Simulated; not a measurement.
# Hf_Al in AlN (P6_3mc), charge 0, part 2 of 2

One charge state (0) of a substitutional impurity in AlN (P6_3mc), run in a cell of 72 host atoms with 1 Al taken out and 1 Hf put in.

Plane-wave PAW DFT, r2SCAN; relaxation and single points of a defect supercell.

So far: Set-up; Relaxation, r2SCAN.

## (2) Relaxation, r2SCAN (continued)

Level of this step: plane-wave PAW DFT, r2SCAN; relaxation of all atoms of a defect supercell; PAW set soft_1.

Relaxation path:

| step | energy less that of the first step (eV) | largest force component (eV/Å) |
| --- | --- | --- |
| 1 | 0.0000 | 7.2028 |
| 2 | -3.1705 | 1.8194 |
| 3 | -3.8183 | 2.0703 |
| 4 | -4.0356 | 0.6615 |
| 5 | -4.0585 | 0.0536 |
| 6 | -4.0597 | 0.0210 |
| 7 | -4.0599 | 0.0111 |

The atoms that moved most (Å, from the sites as typed, ahead of the random displacement, the mean shift of all atoms taken out):

| atom | dx | dy | dz | length |
| --- | --- | --- | --- | --- |
| N35 | 0.124 | -0.123 | -0.121 | 0.212 |
| N43 | -0.046 | 0.170 | -0.116 | 0.211 |
| N11 | -0.118 | -0.064 | -0.025 | 0.136 |
| N40 | -0.020 | -0.014 | 0.131 | 0.133 |
| Hf34 | 0.097 | 0.054 | -0.053 | 0.123 |
| Al33 | 0.042 | -0.034 | -0.085 | 0.101 |
| Al41 | -0.009 | 0.052 | -0.082 | 0.097 |
| Al66 | 0.016 | -0.063 | 0.037 | 0.074 |

The largest force component ends at 0.0111 eV/Å, within the tolerance of 0.02 eV/Å. The energy fell by 4.06 eV, counted from the randomly displaced start.

Neighbours of Hf34 at the end:

| atom | distance (Å) |
| --- | --- |
| N35 | 2.020 |
| N43 | 2.023 |
| N40 | 2.088 |
| N11 | 2.114 |
| Al58 | 2.964 |
| Al66 | 2.966 |
| N36 | 2.977 |
| Al41 | 3.092 |
| Al33 | 3.093 |
| Al37 | 3.128 |
| Al45 | 3.129 |
| Al9 | 3.131 |

## (3) Levels and charges at this geometry

The relaxed structure is kept and the sampling changed to a 2×2×2 shifted mesh. This run also reports how far each state near the gap is spread, and the spin density at the nuclei.

The sampling is now a 2×2×2 shifted mesh.

Input file q0_M1.point/input.yaml:

```yaml
crystal:
  checkpoint: "../q0_M1.relax.run"
  host: checkpoint
basis:
  ecutwfc: 500
  xc_grid: 2
hamiltonian:
  xc: r2scan
  pseudopotentials: { kind: paw, paw: { folder: soft_1 } }
kpoints:
  mp_grid: { grid: [2, 2, 2], shift: [0.5, 0.5, 0.5] }
magnetization:
  spin_polarized: true
  initial_magnetization: 1
  spin_locking: { lock_magnetization: hard }
scf:
  occupations: { method: fermi_dirac, width: 0.01 }
  max_iter: 80
output:
  forces: true
  eigenvalues: true
  charged_corrections:
    epsilon: [4.49, 4.49, 4.72]
    static_epsilon: [8.15, 8.15, 9.65]
    defect_position: [0.444444, 0.555556, 0.499602]
  eigenstates: { localisation: true }
  populations: true
  efg: {}
checkpoint:
  read: "../q0_M1.relax.run"
  write: "../q0_M1.point.run"
  compress: false
  write_wavefunctions: false
  write_every: 100000
```

On the command line:

```console
$ dft run input.yaml --threads 4 --pin off --max-ram 7536MiB --backend cpu --events-out ev --progress --plain --runs-dir out
```

Numbers of over 12 decimals in the logs are rounded to 6 here.

The program printed:

```text
[...]
crystal.checkpoint: the structure is that of <dir>, a `relax` run, at its step 7: its result, under r2scan at a charge of 0 e; 72 atoms read, 0 with a starting moment; crystal.structure_sha256 for this input is
Hf: output.efg is read without spin–orbit coupling, which moves field gradients at and beside such atoms by some per cent and up to a factor of two; PAW files take it under magnetization.noncollinear and magnetization.spin_orbit
[...]
Crystal: 72 atoms, lattice volume = 748.907 Å³
Basis set: ecut = 500 eV, 18913 PW (Γ), exchange–correlation on 144×144×150 points (8 copies of the dense FFT grid, shifted against one another)
Bands: 228, of which v1, the nominal top of the filled ones, is band 156 counted from 1 (155 counted from 0)
Symmetry: 1 space group operations
[...]
k-points: 4 of 8 (time reversal used)
[...]
Stability of the state it starts from, as read at its close in the collinear treatment: not read, because the mixer in use, unlike msr1, does not test its closes by its own steps (another_mixer); its run was given moments
Starting moments: Σ|m| = 1 μB on 72 of 72 sites; this step starts from the density that it was given
[...]
SCF iter  10: F=-48616.080778 eV  HF=-48616.080778 eV  |F-HF|=1.75e-10  |Δ(HF+E_count)|=   1.40e-9  Δρ=4.84e-7 (↑4.75e-7 ↓4.84e-7)  dr2=4.70e-9  dr2_τ=5.13e-11  dr2_m=9.82e-11  M=1.000 μB ∫|m|=1.080 μB  ethr=5.38e-12  ⟨swp⟩=2.5  Hψ=3104  notcnv=0
SCF 1 converged in 10 iterations: F = -48616.080778 eV  dr2 = 4.70e-9
[...]
this state was not tested for a lower state beside it, because the mixer in use, unlike msr1, does not test its closes by its own steps (another_mixer; see scf.mixing.algorithm and scf.lower_state_search)
SCF converged after 10 iterations
Magnetization: 1.0000 μB (156.0000 up, 155.0000 down)
Absolute magnetization: 1.0822 μB (∫|ρ↑−ρ↓|, with the PAW one-centre terms)
[...]
Per-site moments (μB) at R_I (Å): [(2.3554875617402522e-7, 0.776326), (0.000760349, 0.769775), (0.000713849, 0.775854), [... 69 left out ...]
Free energy (F): -48616.080778 eV
[...]
Internal energy: -48616.080778 eV  (E = F + TS)
E sigma→0 (E₀):  -48616.080778 eV
Fermi energy:    11.868750 (↑ 11.868751, ↓ 9.809326) eV
[...]
--- Forces (eV/Å), atoms counted from 1 ---
  atom   1  Al     0.02975345    -0.01429468    -0.02726344
  atom   2  Al    -0.01581082    -0.00047193    -0.01120534
  [... 6 atoms left out ...]
  atom   9  Al     0.02991961    -0.02189915    -0.03870130
  [... 1 atom left out ...]
  atom  11  N      0.02748348    -0.03084020     0.04991148
  [... 22 atoms left out ...]
  atom  34  Hf     0.01133859     0.03897940    -0.05263373
  atom  35  N     -0.00013387    -0.00825537     0.05342037
  atom  36  N     -0.04421195     0.02894253     0.03562776
  [... 3 atoms left out ...]
  atom  40  N     -0.04062320     0.00239264     0.00028455
  [... 2 atoms left out ...]
  atom  43  N      0.03261398    -0.04093948    -0.00571184
  [... 1 atom left out ...]
  atom  45  Al     0.03243115    -0.00974715    -0.02361794
  [... 12 atoms left out ...]
  atom  58  Al    -0.02794118     0.01749009    -0.00240692
  [... 7 atoms left out ...]
  atom  66  Al     0.00054622    -0.02651092    -0.00546960
  [... 6 atoms left out ...]
  max |Σ_I F_I| component: 5.70e-3 eV/Å
--- PAW observables at the nuclei: V_zz in 10²¹ V/m², potentials from the cell's mean, atoms counted from 1 ---
  [... 16 lines on atoms farther from the defect left out ...]
  atom   9  Al V_zz =    -0.855474   η = 0.8344   by run symmetry: allowed
            electrostatic potential = -1231.201898 V   contact ρ = 10108.142018 e/Å³   contact ρ_s (e/Å³): all electrons +0.006127, valence +0.006362
  [... 2 lines on atoms farther from the defect left out ...]
  atom  11  N  V_zz =    -1.729540   η = 0.0468   by run symmetry: allowed
[...]
atom  34  Hf V_zz =   -19.891005   η = 0.9240   by run symmetry: allowed
[...]
atom  35  N  V_zz =    -2.168860   η = 0.2256   by run symmetry: allowed
[...]
atom  36  N  V_zz =    +0.674976   η = 0.0597   by run symmetry: allowed
[...]
atom  40  N  V_zz =    -1.303432   η = 0.7206   by run symmetry: allowed
[...]
atom  43  N  V_zz =    -2.115892   η = 0.2368   by run symmetry: allowed
[...]
atom  45  Al V_zz =    +0.588048   η = 0.6362   by run symmetry: allowed
[...]
atom  58  Al V_zz =    -0.632286   η = 0.6570   by run symmetry: allowed
[...]
atom  66  Al V_zz =    -0.608835   η = 0.6876   by run symmetry: allowed
[...]
--- Band table (eV; the first three rows and the last of 8) ---
[...]
[... further k-points left out ...]
--- Löwdin populations: 72 sites ---
  site symbol       q [e]    m [muB]
     0     Al      1.8604     0.0002
     1     Al      1.8794     0.0081
  [... 6 atoms left out ...]
     8     Al      1.8771     0.0030
  [... 1 atom left out ...]
    10      N      6.0140     0.0536
  [... 22 atoms left out ...]
    33     Hf     24.8748     0.3469
    34      N      5.9533     0.0159
    35      N      6.0536    -0.0008
  [... 3 atoms left out ...]
    39      N      5.9652     0.0128
  [... 2 atoms left out ...]
    42      N      5.9544     0.0166
  [... 1 atom left out ...]
    44     Al      1.8778     0.0041
  [... 12 atoms left out ...]
    57     Al      1.9547     0.1247
  [... 7 atoms left out ...]
    65     Al      1.9533     0.1235
  [... 6 atoms left out ...]
  spilling = 0.008010 (of n_electrons = 311.000000)
```

It took 3.5 min on 4 threads of Arm Neoverse V1, shared host; peak memory 4.8 GiB; 14 min of CPU time.

Under r2SCAN at a 2×2×2 shifted mesh the largest force component on this structure is 0.06 eV/Å.

States next to the filling edge at the first k-point, on the run's own zero (eigenstates.tsv). The participation number counts the atoms that a state is spread over, of 72; bands count from 0.

| spin | band | energy (eV) | occupation | participation | largest share on | share |
| --- | --- | --- | --- | --- | --- | --- |
| down | 149 | 6.705 | 1.00 | 34.7 | N11 | 0.08 |
| down | 150 | 6.863 | 1.00 | 42.8 | N19 | 0.04 |
| down | 151 | 6.904 | 1.00 | 35.4 | N51 | 0.07 |
| down | 152 | 6.941 | 1.00 | 42.8 | N59 | 0.05 |
| down | 153 | 6.984 | 1.00 | 29.6 | N35 | 0.10 |
| down | 154 | 7.077 | 1.00 | 40.6 | N51 | 0.06 |
| down | 155 | 12.573 | 0.00 | 7.3 | Hf34 | 0.34 |
| down | 156 | 12.595 | 0.00 | 7.8 | Hf34 | 0.33 |
| down | 157 | 12.806 | 0.00 | 6.2 | Hf34 | 0.37 |
| down | 158 | 13.009 | 0.00 | 9.3 | Hf34 | 0.30 |
| down | 159 | 13.167 | 0.00 | 22.9 | Hf34 | 0.17 |
| up | 150 | 6.853 | 1.00 | 41.9 | N19 | 0.04 |
| up | 151 | 6.891 | 1.00 | 36.4 | N51 | 0.07 |
| up | 152 | 6.929 | 1.00 | 42.4 | N59 | 0.05 |
| up | 153 | 6.969 | 1.00 | 33.3 | N35 | 0.08 |
| up | 154 | 7.067 | 1.00 | 40.7 | N51 | 0.06 |
| up | 155 | 11.264 | 1.00 | 8.6 | Hf34 | 0.27 |
| up | 156 | 12.493 | 0.00 | 6.7 | Hf34 | 0.36 |
| up | 157 | 12.578 | 0.00 | 5.5 | Hf34 | 0.40 |
| up | 158 | 12.800 | 0.00 | 6.2 | Hf34 | 0.37 |
| up | 159 | 13.084 | 0.00 | 20.8 | Hf34 | 0.18 |
| up | 160 | 13.306 | 0.00 | 63.6 | N36 | 0.03 |

Under r2SCAN at the first k-point of a 2×2×2 shifted mesh, the highest filled state is spin up, spread over 9 of 72 atoms, and the lowest empty one, 1.23 eV above it, is spin up, spread over 7 of 72 atoms.

Löwdin populations of the atoms near the centre, and their excess over far atoms of the same element, which can also hold differences between inequivalent host sites (the log counts sites from 0):

| atom | distance from the centre (Å) | electrons | excess |
| --- | --- | --- | --- |
| Hf34 | 0.13 | 24.875 | - |
| N11 | 2.02 | 6.014 | -0.058 |
| N40 | 2.03 | 5.965 | -0.107 |
| N43 | 2.08 | 5.954 | -0.117 |
| N35 | 2.09 | 5.953 | -0.119 |
| N36 | 3.03 | 6.054 | -0.018 |
| Al66 | 3.06 | 1.953 | 0.090 |
| Al58 | 3.07 | 1.955 | 0.092 |

The largest moments in the atoms' spheres: Hf34 0.09, N67 0.04, N11 0.02, N64 0.02, N72 0.02, N43 0.02 μB.

Isotropic hyperfine couplings from the contact spin densities (Fermi contact term with core polarisation, no dipolar part), the largest:

| atom | isotope | distance from the centre (Å) | contact spin density (e/Å³) | A (MHz) |
| --- | --- | --- | --- | --- |
| Hf34 | 177Hf | 0.13 | 3.61 | 97.1 |
| Al13 | 27Al | 3.13 | 0.181 | 31.3 |
| N67 | 14N | 3.69 | 0.545 | 26.1 |
| Al53 | 27Al | 5.36 | 0.143 | 24.7 |
| Al61 | 27Al | 5.35 | 0.142 | 24.5 |
| Al18 | 27Al | 5.37 | 0.103 | 17.7 |
| Al58 | 27Al | 3.07 | 0.100 | 17.3 |
| N72 | 14N | 3.68 | 0.327 | 15.7 |
| N64 | 14N | 3.68 | 0.325 | 15.6 |
| Al66 | 27Al | 3.06 | 0.0881 | 15.2 |

From the caveats of place-levels on the r2SCAN run of this state at a 2×2×2 shifted mesh, each cut to its opening words:

- charge 0 (1 μB): its displacements don't fall off away from the defect: farther atoms stand 0.018 Å off the host's places
- charge 0 (1 μB): flagged: stability check not made

## (4) Summary of results

```yaml
charge: 0
total_moment: 1.00 μB, locked in the input
energy_gained_in_the_first_finished_relaxation_of_this_state_as_set_up: 4.06 eV, from the randomly displaced start
largest_displacement_from_the_ideal_sites: 0.21 Å
neighbours_of_hf34: N 2.02, N 2.02, N 2.09, N 2.11, Al 2.96, Al 2.97, N 2.98 Å
move_of_hf34_off_its_site: 0.12 Å
highest_filled_state_at_the_first_k_point: spin up, spread over 9 of 72 atoms
lowest_empty_state_at_the_first_k_point: 1.23 eV above it, spin up, spread over 7 of 72 atoms
largest_contact_hyperfine_coupling: 97 MHz (177Hf, Hf34)
```

**Reading.** At charge 0 the cell relaxes by 4.06 eV from its start (a figure that depends in part on that start) in its first finished relaxation; after the last one (r2SCAN) atoms stand up to 0.21 Å from the ideal sites; at the first k-point the highest filled state is spread over 9 of 72 atoms and the lowest empty one lies 1.23 eV above it. place-levels (r2SCAN) holds charge 0 at 1 μB, and puts (+1/0) at 4.31 eV and (0/−1) at 5.04 eV above the valence top, with a gap of 4.88 eV. The energy fell by 4.060 eV from the randomly displaced start; against the sites as typed, N35 ends farthest off, by 0.21 Å, once the mean shift is taken out. Keep in mind: r2SCAN makes the gap too small and tends to spread out bound carriers; spin–orbit coupling, which can matter with heavy atoms, is left out.

[Logs are printed without paths, hosts, clocks, repeated set-up lines and the standing remarks that a program may print on its own settings, such as how far it seeks lower states.]

[Hosts, paths, dates, database ids (printed as entryN), source tags and the programs' standing remarks are cut or masked in the printed files.]

[A defect's name tells the site on which it was built; relaxed atoms can leave that site.]

[For some hosts the program warned that the k-mesh of the response run may be too coarse for force constants and the static dielectric constant; such warnings are not shown here.]
